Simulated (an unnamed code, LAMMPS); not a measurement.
**What do other settings change for Li+ FSI- in diglyme and fluoroethylene carbonate at 350 K (132 atoms)?**

Density of this cell: 1.17 g/cm³. The cell holds 132 atoms: 33 C, 25 O, 65 H, 5 F, 1 N, 2 S and 1 Li. Cell: a = 11.383 Å, b = 11.383 Å, c = 11.383 Å, α = 90.0°, β = 90.0°, γ = 90.0°. 4 diglyme, 3 fluoroethylene carbonate, 1 Li+, 1 FSI- placed at random, at 1.17 g/cm³; overlaps pushed apart, then 10 ps at 550 K with Joung-Cheatham ions (J. Phys. Chem. B 112, 9020 (2008)); MMFF94 bonds, angles, torsions, charges and radii (Halgren, J. Comput. Chem. 17, 490 (1996)) in harmonic and 12-6 forms; charges of ions scaled by 0.8. Snapshot after 30 ps at 350 K and fixed volume.

Geometry: as built.

Reference run: Kohn-Sham DFT, PBE+D4, PAW (set soft_2), plane waves (unnamed code), cutoff 420 eV, Γ point, fixed occupations.

```
r.m.s. force component                           : 1.064 eV/Å
pressure                                         : 2.249 GPa
gap (highest filled to lowest empty level) : 2.913 eV
SCF cycles                                       : 11
time                                             : 22 s on 4 threads of Arm Neoverse V2, shared host
```

Q: Estimate how much each variant changes the results, and its time and memory.
- cutoff 350 eV
- support functions low
- cutoff 200 eV
- functional r2SCAN+D4 (500 eV)

Each row is set against the plane-wave reference (Kohn-Sham DFT, PBE+D4, PAW (set soft_2), plane waves; r.m.s. force component 1.06 eV/Å). Energies are set beside the reference only for runs with its functional, potentials and electron count. The program adds a Pulay correction for the finite basis to its stress, so pressure follows the cutoff otherwise than in a code without one. Times are for 4 threads of Arm Neoverse V2, shared host. The reference's time includes grids, which some other runs skip.

```
                          run  Δ force, r.m.s. (meV/Å)  share of r.m.s. force (%)  Δ energy (meV/atom)  Δ pressure (GPa)  Δ gap (eV)  cycles     time  host memory (GiB)
                    reference                        -                          -                    -                 -           -      11     22 s                1.8
                cutoff 350 eV                     25.2                       2.37                 31.7             0.146           0      11     16 s                1.4
        support functions low                     5.80                      0.544                -4.71           -0.0271      0.0021      14  2.8 min                3.6
                cutoff 200 eV                      743                       69.8                 2246              2.81      0.0262      11    9.7 s               0.81
functional r2SCAN+D4 (500 eV)                      189                       17.8                    -             -1.96       0.506      11     56 s                4.2
```

The change to functional r2SCAN+D4 (500 eV) moves the forces by 189 meV/Å r.m.s. (18 %). Among numerical settings the force difference runs from 5.8 meV/Å (support functions low) to 743 meV/Å (cutoff 200 eV). At 132 atoms the run with support functions low takes roughly 7.8 times the time of plane waves (whose run also made extra analyses, so the like-for-like ratio is larger), in 14 SCF cycles against 11. Differences between support functions and plane waves include what basis error the plane-wave run still has. 

[Logs are printed without paths, hosts, clocks, repeated set-up lines and the standing remarks that a program may print on its own settings, such as how far it seeks lower states.]

[Hosts, paths, dates, database ids (printed as entryN), source tags and the programs' standing remarks are cut or masked in the printed files.]

[The MMFF94 radii named for the starting cell were scaled by 0.96; in molecules described by MMFF94, hydrogen bound to N, O or S took a small fixed 12-6 site in their place.]
